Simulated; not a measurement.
# SrAl2S4 (Cccm):Sr_i (6-fold void), thermodynamic levels from a 56-atom cell

Aim: at which Fermi levels does Sr_i (6-fold void) in SrAl2S4 (Cccm) change its charge? The model is a cell of 56 host atoms with 1 Sr put in.

Calculated with an electronic-structure code; place-levels on PBEsol runs: charge-transition levels and formation energies with image-charge correction and potential alignment at the atomic sites.

## 1. The starting structure

The cell holds 57 atoms: 9 Sr, 16 Al and 32 S. Its edges and angles: a = 14.695 Å, b = 11.978 Å, c = 11.937 Å, α = 75.8°, β = 52.2°, γ = 52.0°. It derives from SrAl2S4 (space group Cccm). Nearest the centre at fractional (0.111, 0.111, 0.889): Sr57 at 0.00 Å, S30 at 2.94 Å, S27 at 2.94 Å, Sr3 at 2.97 Å, Sr2 at 2.97 Å, S46 at 3.04 Å, S45 at 3.04 Å, S44 at 3.21 Å.

Screening for the image-charge correction: ε∞ = (5.15, 4.65, 4.64), ε0 = (9.32, 8.46, 7.92), from a response run on this crystal (DFPT, PBEsol) at that run's own cell.

The cell's shortest repeat is 11.8 Å.

## 2. Charge states

Levels follow from differences of total energies between charge states, each relaxed by itself.

Random displacements of about 0.05 Å break the site symmetry at the start, so that the relaxation can reach a distorted minimum if there is one. Forces are taken at one point at (¼, ¼, ¼). The cell holds 1 electron more than the neutral one, with a uniform background that keeps it neutral on the whole. The electron count is odd, so at least one spin is unpaired; this run locks the moment at 1 μB.

The sampling was tested on the host first: at the k-points planned (1x1x1 shifted 0.25 0.25 0.25) its energy lies 0.001 eV an atom from the dense-mesh value, under the bound of 0.02 eV set for this test; that bounds the host's error, not the defect's.

One state's input; the others differ in charge, spin, start and seed, and in occupations where the table says so.

Input file qm1_M1.relax/input.yaml:

```yaml
crystal:
  lattice:
    - [0.0, 10.36681709, 10.41477452]
    - [5.91708563, 0.0, 10.41477452]
    - [5.91708563, 10.36681709, 0.0]
  atoms:
    - { symbol: Sr, position: [0.375, 0.875, 0.125] }
    - { symbol: Sr, position: [0.375, 0.875, 0.625] }
    - { symbol: Sr, position: [0.875, 0.375, 0.125] }
[... 5 atom lines left out ...]
    - { symbol: Al, position: [0.11860939, 0.88139061, 0.11981368] }
    - { symbol: Al, position: [0.11860939, 0.88139061, 0.61981368] }
    - { symbol: Al, position: [0.61860939, 0.38139061, 0.11981368] }
[... 2 atom lines left out ...]
    - { symbol: Al, position: [0.38139061, 0.61860939, 0.88018632] }
    - { symbol: Al, position: [0.88139061, 0.11860939, 0.38018632] }
    - { symbol: Al, position: [0.88139061, 0.11860939, 0.88018632] }
[... 1 atom line left out ...]
    - { symbol: Al, position: [0.36981368, 0.13018632, 0.86860939] }
[... 3 atom lines left out ...]
    - { symbol: Al, position: [0.13018632, 0.36981368, 0.63139061] }
[... 1 atom line left out ...]
    - { symbol: Al, position: [0.63018632, 0.86981368, 0.63139061] }
[... 2 atom lines left out ...]
    - { symbol: S, position: [0.82363615, 0.17636385, 0.09106717] }
[... 2 atom lines left out ...]
    - { symbol: S, position: [0.17636385, 0.82363615, 0.90893283] }
[... 3 atom lines left out ...]
    - { symbol: S, position: [0.34106717, 0.15893283, 0.57363615] }
[... 3 atom lines left out ...]
    - { symbol: S, position: [0.15893283, 0.34106717, 0.92636385] }
[... 3 atom lines left out ...]
    - { symbol: S, position: [0.41743096, 0.91743096, 0.83256904] }
[... 1 atom line left out ...]
    - { symbol: S, position: [0.91743096, 0.41743096, 0.83256904] }
    - { symbol: S, position: [0.08256904, 0.08256904, 0.16743096] }
    - { symbol: S, position: [0.08256904, 0.08256904, 0.66743096] }
[... 10 atom lines left out ...]
    - { symbol: Sr, position: [0.110877, 0.110877, 0.889123] }
  host:
    repeats: [1, 1, 1]
    atoms:
      - { symbol: Sr, position: [0.375, 0.875, 0.125] }
      - { symbol: Sr, position: [0.375, 0.875, 0.625] }
      # ... 54 more atoms of the perfect host
total_charge: -1
basis:
  ecutwfc: 420
  xc_grid: 2
hamiltonian:
  xc: pbesol
kpoints:
  mp_grid: { grid: [1, 1, 1], shift: [0.25, 0.25, 0.25] }
magnetization:
  spin_polarized: true
  initial_magnetization: 1
  spin_locking: { lock_magnetization: hard }
scf:
  occupations: { method: fixed }
  max_iter: 60
output:
  forces: true
  charged_corrections:
    epsilon: [5.15, 4.65, 4.64]
    static_epsilon: [9.32, 8.46, 7.92]
    defect_position: [0.110877, 0.110877, 0.889123]
relax:
  f_tol: 0.02
  max_steps: 80
  random_displacement: { amplitude: 0.05, seed: 4938 }
checkpoint:
  write: "../qm1_M1.relax.run"
  compress: false
  write_wavefunctions: true
  write_every: 100000
```

The run is started by

```
dft run input.yaml --threads 4 --pin off --max-ram 7536MiB --backend cpu --events-out ev --progress --plain --runs-dir out
```

The relaxed structure is kept and the sampling changed to a 2×2×2 shifted mesh.

The run of this state that the levels use, under PBEsol:

Input file qm1_M1.point/input.yaml:

```yaml
crystal:
  checkpoint: "../qm1_M1.relax.run"
  host: checkpoint
total_charge: -1
basis:
  ecutwfc: 420
  xc_grid: 2
hamiltonian:
  xc: pbesol
kpoints:
  mp_grid: { grid: [2, 2, 2], shift: [0.5, 0.5, 0.5] }
magnetization:
  spin_polarized: true
  initial_magnetization: 1
  spin_locking: { lock_magnetization: hard }
scf:
  occupations: { method: fermi_dirac, width: 0.01 }
  max_iter: 60
output:
  forces: true
  eigenvalues: true
  charged_corrections:
    epsilon: [5.15, 4.65, 4.64]
    static_epsilon: [9.32, 8.46, 7.92]
    defect_position: [0.110877, 0.110877, 0.889123]
  eigenstates: { localisation: true }
  populations: true
  efg: {}
checkpoint:
  read: "../qm1_M1.relax.run"
  write: "../qm1_M1.point.run"
  compress: false
  write_wavefunctions: false
  write_every: 100000
```

Relaxations under PBEsol at one point at (¼, ¼, ¼); times on 4 threads of Arm Neoverse V1, shared host:

```csv
charge,moment (μB),occupations,outcome,steps,largest displacement against the far atoms (Å),time
−1,1,fixed,converged,7,0.63,3 min
0,0,fixed,converged,8,0.61,88 s
+1,1,fixed,converged,10,0.58,3.8 min
+2,0,fixed,converged,8,0.57,83 s
0,2,fixed,converged,7,0.61,2.9 min
```

Single points under PBEsol at a 2×2×2 shifted mesh; times on 4 threads of Arm Neoverse V1, shared host:

```
charge  moment (μB)  occupations    outcome     time
    −1            1  fermi-dirac  converged  4.2 min
     0            0  fermi-dirac  converged     95 s
    +1            1  fermi-dirac  converged  2.9 min
    +2            0  fermi-dirac  converged     91 s
     0            2  fermi-dirac  converged  3.5 min
```

Distances (Å) from Sr57 to the nearest atoms after relaxation with PBEsol:

| charge | moment (μB) | 1. | 2. | 3. | 4. | 5. | 6. |
| --- | --- | --- | --- | --- | --- | --- | --- |
| −1 | 1 | S 3.05 | S 3.08 | S 3.09 | S 3.10 | S 3.11 | S 3.11 |
| 0 | 0 | S 3.05 | S 3.07 | S 3.08 | S 3.09 | S 3.10 | S 3.11 |
| 0 | 2 | S 3.06 | S 3.07 | S 3.07 | S 3.08 | S 3.11 | S 3.11 |
| +1 | 1 | S 3.06 | S 3.06 | S 3.07 | S 3.07 | S 3.11 | S 3.11 |
| +2 | 0 | S 3.04 | S 3.04 | S 3.04 | S 3.04 | S 3.09 | S 3.09 |

## 3. Placing the levels, PBEsol

A charged cell interacts with its images and the background, and its potential has another zero than the host's. place-levels removes the first by a point-charge model, screened by the static dielectric constant since the ions have relaxed around the charge, and the second by comparing potentials at atoms far from the defect.

The host is a run of the defect-free crystal in the same cutoffs, grids and k-points, so that basis and sampling errors cancel in part in the differences. Its band edges come from a run of the primitive cell that searches the zone for them. The host is run in a cell of 28 atoms on a matching mesh. Chemical potentials are energies per atom of Sr (fcc), run with the same functional and cutoff.

Input file levels.point.yaml:

```yaml
host:
  run: host.point.run
  levels_from: { run: edges.point.run }
states: [qm1_M1.point.run, q0.point.run, qp1_M1.point.run, qp2.point.run, q0_M2.point.run]
geometry_from:
  qm1_M1.point.run: qm1_M1.relax.run
  q0.point.run: q0.relax.run
  qp1_M1.point.run: qp1_M1.relax.run
  qp2.point.run: qp2.relax.run
  q0_M2.point.run: q0_M2.relax.run
  host.point.run: host.relax.run
chemical_potentials:
  Sr:
    energy: -3492.215259
    dataset: "<sha256 of the dataset>"
epsilon: [5.15, 4.65, 4.64]
static_epsilon: [9.32, 8.46, 7.92]
vertical:
  - { from: qm1_M1.point.run, to: qm1_M1.point_neutral.run }
  - { from: qp1_M1.point.run, to: qp1_M1.point_neutral.run }
  - { from: qp2.point.run, to: qp2.point_neutral.run }
```

The run is started by

```
dft place-levels levels.point.yaml -- --threads 4 --pin off --max-ram 7536MiB
```

Numbers of over 12 decimals in the logs are rounded to 6 here.

What it wrote:

```text
[... repeated set-up lines and file paths are left out, and long positions are rounded to six places ...]
(+2/+1) 2.713 eV above the valence edge, 1.087 eV under the conduction edge
(+1/0) 3.608 eV above the valence edge, 0.193 eV under the conduction edge
(0/-1) 3.837 eV above the valence edge (+4.075 eV without the band-filling correction), in the conduction band
formation energy of charge +2: -5.209 eV with the Fermi level at the valence edge
formation energy of charge +1: -2.496 eV with the Fermi level at the valence edge
formation energy of charge 0: +1.111 eV with the Fermi level at the valence edge
formation energy of charge -1: +4.949 eV with the Fermi level at the valence edge
vertical -1 to 0: no energy, since no alignment is typed
  the change from vertical[0].from (qm1_M1.point.run) to vertical[0].to (qm1_M1.point_neutral.run): by its potential at epsilon [5.15, 4.65, 4.64] it stands at 0.220 0.069 0.718, with an rms radius of about 7.1 Å (4.2 3.8 4.3 Å across the planes of the cell's [...]
vertical +1 to 0: no energy, since no alignment is typed
  the change from vertical[1].from (qp1_M1.point.run) to vertical[1].to (qp1_M1.point_neutral.run): by its potential at epsilon [5.15, 4.65, 4.64] it is spread over the cell along a vector, with an rms radius of about 7.7 Å (4.4 4.5 4.5 Å across the planes of [...]
vertical +2 to 0: no energy, since no alignment is typed
  the change from vertical[2].from (qp2.point.run) to vertical[2].to (qp2.point_neutral.run): by its potential at epsilon [5.15, 4.65, 4.64] it stands at 0.152 0.173 0.907, with an rms radius of about 6.6 Å (3.7 3.8 3.8 Å across the planes of the cell's [...]
  edges by pbesol of host.levels_from (edges.point.run), its mesh sampled to repeats of 31.24 Å (the valence edge +0.086 eV and the conduction edge -0.172 eV from those of the host's own run), gap 3.800 eV; the host is sampled to repeats of 23.87 Å
  the defect's cells are sampled to repeats of 23.87 Å, like sampling
  charge +2: -68236.0800 eV with its correction of +1.426 eV, at epsilon [9.32, 8.46, 7.92], aligned at sites: +0.2665 eV, mean over 14 atomic sites at or beyond 5.92 Å from the defect at [0.1109, 0.1109, 0.8891], with -0.000689 for the charge's moments and [...]
  charge +1: -68228.9253 eV with its correction of +0.507 eV, at epsilon [9.32, 8.46, 7.92], aligned at sites: +0.2842 eV, mean over 14 atomic sites at or beyond 5.92 Å from the defect at [0.1109, 0.1109, 0.8891], with -0.000685 for the charge's moments and [...]
  charge 0: +0.000 eV for its dipole among its images, +0.006 omitted
  charge -1: -68212.3586 eV with its correction of -0.157 eV, at epsilon [9.32, 8.46, 7.92], aligned at sites: +0.3804 eV, mean over 14 atomic sites at or beyond 5.92 Å from the defect at [0.1109, 0.1109, 0.8891], with -0.002743 for the charge's moments and [...]
  states[0] (qm1_M1.point.run): levels filled in part (TS 0.001 eV): its energy is of no whole electron's
  charge 0: states[4] (q0_M2.point.run) stands 0.132 eV higher, with a moment of 2.00 μB against 0.00
  states[4] (q0_M2.point.run): levels filled in part (TS 0.002 eV): its energy is of no whole electron's
  of states[3] (qp2.point.run): it parts from the run at its places by a charge that spreads by about 3.8 Å along one vector (1.6 Å or more is wide), by its potential at epsilon [5.15, 4.65, 4.64], taken for that of held ions (one typed too small widens it), [...]
  of states[2] (qp1_M1.point.run): how wide its charge is, is not read beside other atoms or cores, and a band state would take no correction. [...]
  of states[1] (q0.point.run): its displacements don't fall off away from the defect: farther atoms stand 0.072 Å off the host's places. [...]
  of states[0] (qm1_M1.point.run): it parts from the run at its places by a charge that spreads by about 4.3 Å along one vector (1.6 Å or more is wide), by its potential at epsilon [5.15, 4.65, 4.64], taken for that of held ions (one typed too small widens [...]
  of states[4] (q0_M2.point.run): its displacements don't fall off away from the defect: farther atoms stand 0.071 Å off the host's places. [...]
  vertical[0].from (qm1_M1.point.run): levels filled in part (TS 0.001 eV): its energy is of no whole electron's
  of vertical[0].from (qm1_M1.point.run): its displacements don't fall off away from the defect: farther atoms stand 0.075 Å off the host's places. [...]
  of vertical[0].to (qm1_M1.point_neutral.run): its displacements don't fall off away from the defect: farther atoms stand 0.075 Å off the host's places. [...]
  of vertical[1].from (qp1_M1.point.run): its displacements don't fall off away from the defect: farther atoms stand 0.072 Å off the host's places. [...]
  of vertical[1].to (qp1_M1.point_neutral.run): its displacements don't fall off away from the defect: farther atoms stand 0.072 Å off the host's places. [...]
  of vertical[2].from (qp2.point.run): its displacements don't fall off away from the defect: farther atoms stand 0.069 Å off the host's places. [...]
  vertical[2].to (qp2.point_neutral.run): levels filled in part (TS 0.002 eV): its energy is of no whole electron's
  of vertical[2].to (qp2.point_neutral.run): its displacements don't fall off away from the defect: farther atoms stand 0.069 Å off the host's places. [...]
```

Elapsed: 0.5 s, on 4 threads of Arm Neoverse V1, shared host.

Under PBEsol the gap is 3.80 eV, (+2/+1) 2.71, (+1/0) 3.61, (0/−1) 3.84 (outside the gap) (with band filling) eV.

Levels between the charges placed, in eV above the valence top:

```csv
,gap (eV),(+2/+1),(+1/0),(0/−1)
PBEsol,3.80,2.71,3.61,3.84
```

Corrections by state:

| charge | moment (μB) | image terms and alignment (eV) | band filling (eV) | ε used | over the lowest of its charge, as the program ranks them, band filling apart (eV) |
| --- | --- | --- | --- | --- | --- |
| +2 | 0.0 | 1.426 | - | principal values (7.92, 8.46, 9.32) | 0.000 |
| +1 | 1.0 | 0.507 | - | principal values (7.92, 8.46, 9.32) | 0.000 |
| 0 | 0.0 | 0.000 | - | - | 0.000 |
| −1 | 1.0 | -0.157 | -0.238 | principal values (7.92, 8.46, 9.32) | 0.000 |
| 0 | 2.0 | 0.000 | - | - | 0.132 |

The charged structures listed were also run neutral, and place-levels reads from each pair, by the potential or the spins, how wide the charge is by which they differ; that can be the carrier of either run.

```
charge  rms radius (Å)  spread where it is widest against the cell (Å)  wide from (Å)  reading
    +2             6.6                                            3.84           1.60     wide
    +1             7.7                                            4.45           1.60     wide
    −1             7.1                                            4.29           1.60     wide
```

The neutral runs of these pairs need not share the spin of the lowest neutral state, and very wide values only mean spread over the cell.

From the program's caveats on the states, each cut to its opening words:

- charge +2: it parts from the run at its places by a charge that spreads by about 3.8 Å along one vector (1.6 Å or more is wide), by its potential at epsilon [5.15, 4.65, [...]
- charge +2: its displacements don't fall off away from the defect: farther atoms stand 0.069 Å off the host's places
- charge +1 (1 μB): how wide its charge is, is not read beside other atoms or cores, and a band state would take no correction
- charge +1 (1 μB), 0: its displacements don't fall off away from the defect: farther atoms stand 0.072 Å off the host's places
- charge −1 (1 μB): it parts from the run at its places by a charge that spreads by about 4.3 Å along one vector (1.6 Å or more is wide), by its potential at epsilon [5.15, 4.65, [...]
- charge −1 (1 μB): a band-filling correction moves a carrier to the host's band edge, which changes its energy by -0.238 eV
- charge −1 (1 μB): the host's ions (past the first shell or, of a walk that freed a part, those that it held) aren't shown at rest: they stand up to 0.148 Å off their sites, 3.88 [...]
- charge −1 (1 μB): its displacements don't fall off away from the defect: farther atoms stand 0.075 Å off the host's places
- charge −1 (1 μB): its moments are held at its close (magnetization.spin_locking), by a field of 0.028 eV a Bohr magneton, and its energy and levels are of the state that this [...]
- charge 0 (2 μB): its displacements don't fall off away from the defect: farther atoms stand 0.071 Å off the host's places
- charge 0 (2 μB): its moments are held at its close (magnetization.spin_locking), by a field of 0.095 eV a Bohr magneton, and its energy and levels are of the state that this [...]

Chemical potentials of the elements' reference phases, run alike. Formation energies (elemental references), with the Fermi level at the valence top and at the conduction bottom (gap 3.80 eV):

```
charge  at valence top (eV)  at conduction bottom (eV)  correction included (eV)
    +2                -5.21                       2.39                      1.43
    +1                -2.50                       1.30                      0.51
     0                 1.11                       1.11                      0.00
    −1                 4.95                       1.15                     -0.40
```

Fermi level (eV), lowest formation energy (eV) and a bar from the least value:
```
     0.00      -5.21 
     0.35      -4.52 ###
     0.69      -3.83 #######
     1.04      -3.14 ##########
     1.38      -2.45 #############
     1.73      -1.76 ################
     2.07      -1.06 ####################
     2.42      -0.37 #######################
     2.76       0.27 ##########################
     3.11       0.61 ############################
     3.45       0.96 #############################
     3.80       1.11 ##############################
```

(Part 1 of 2 ends here.)

[Logs are printed without paths, hosts, clocks, repeated set-up lines and the standing remarks that a program may print on its own settings, such as how far it seeks lower states.]

[Hosts, paths, dates, database ids (printed as entryN), source tags and the programs' standing remarks are cut or masked in the printed files.]

[Where a table of states has a column of steps, it counts the stored structures, which are thinned; the runs took as many ionic steps or more.]

[A defect's name tells the site on which it was built; relaxed atoms can leave that site.]

[For some hosts the program warned that the k-mesh of the response run may be too coarse for force constants and the static dielectric constant; such warnings are not shown here.]
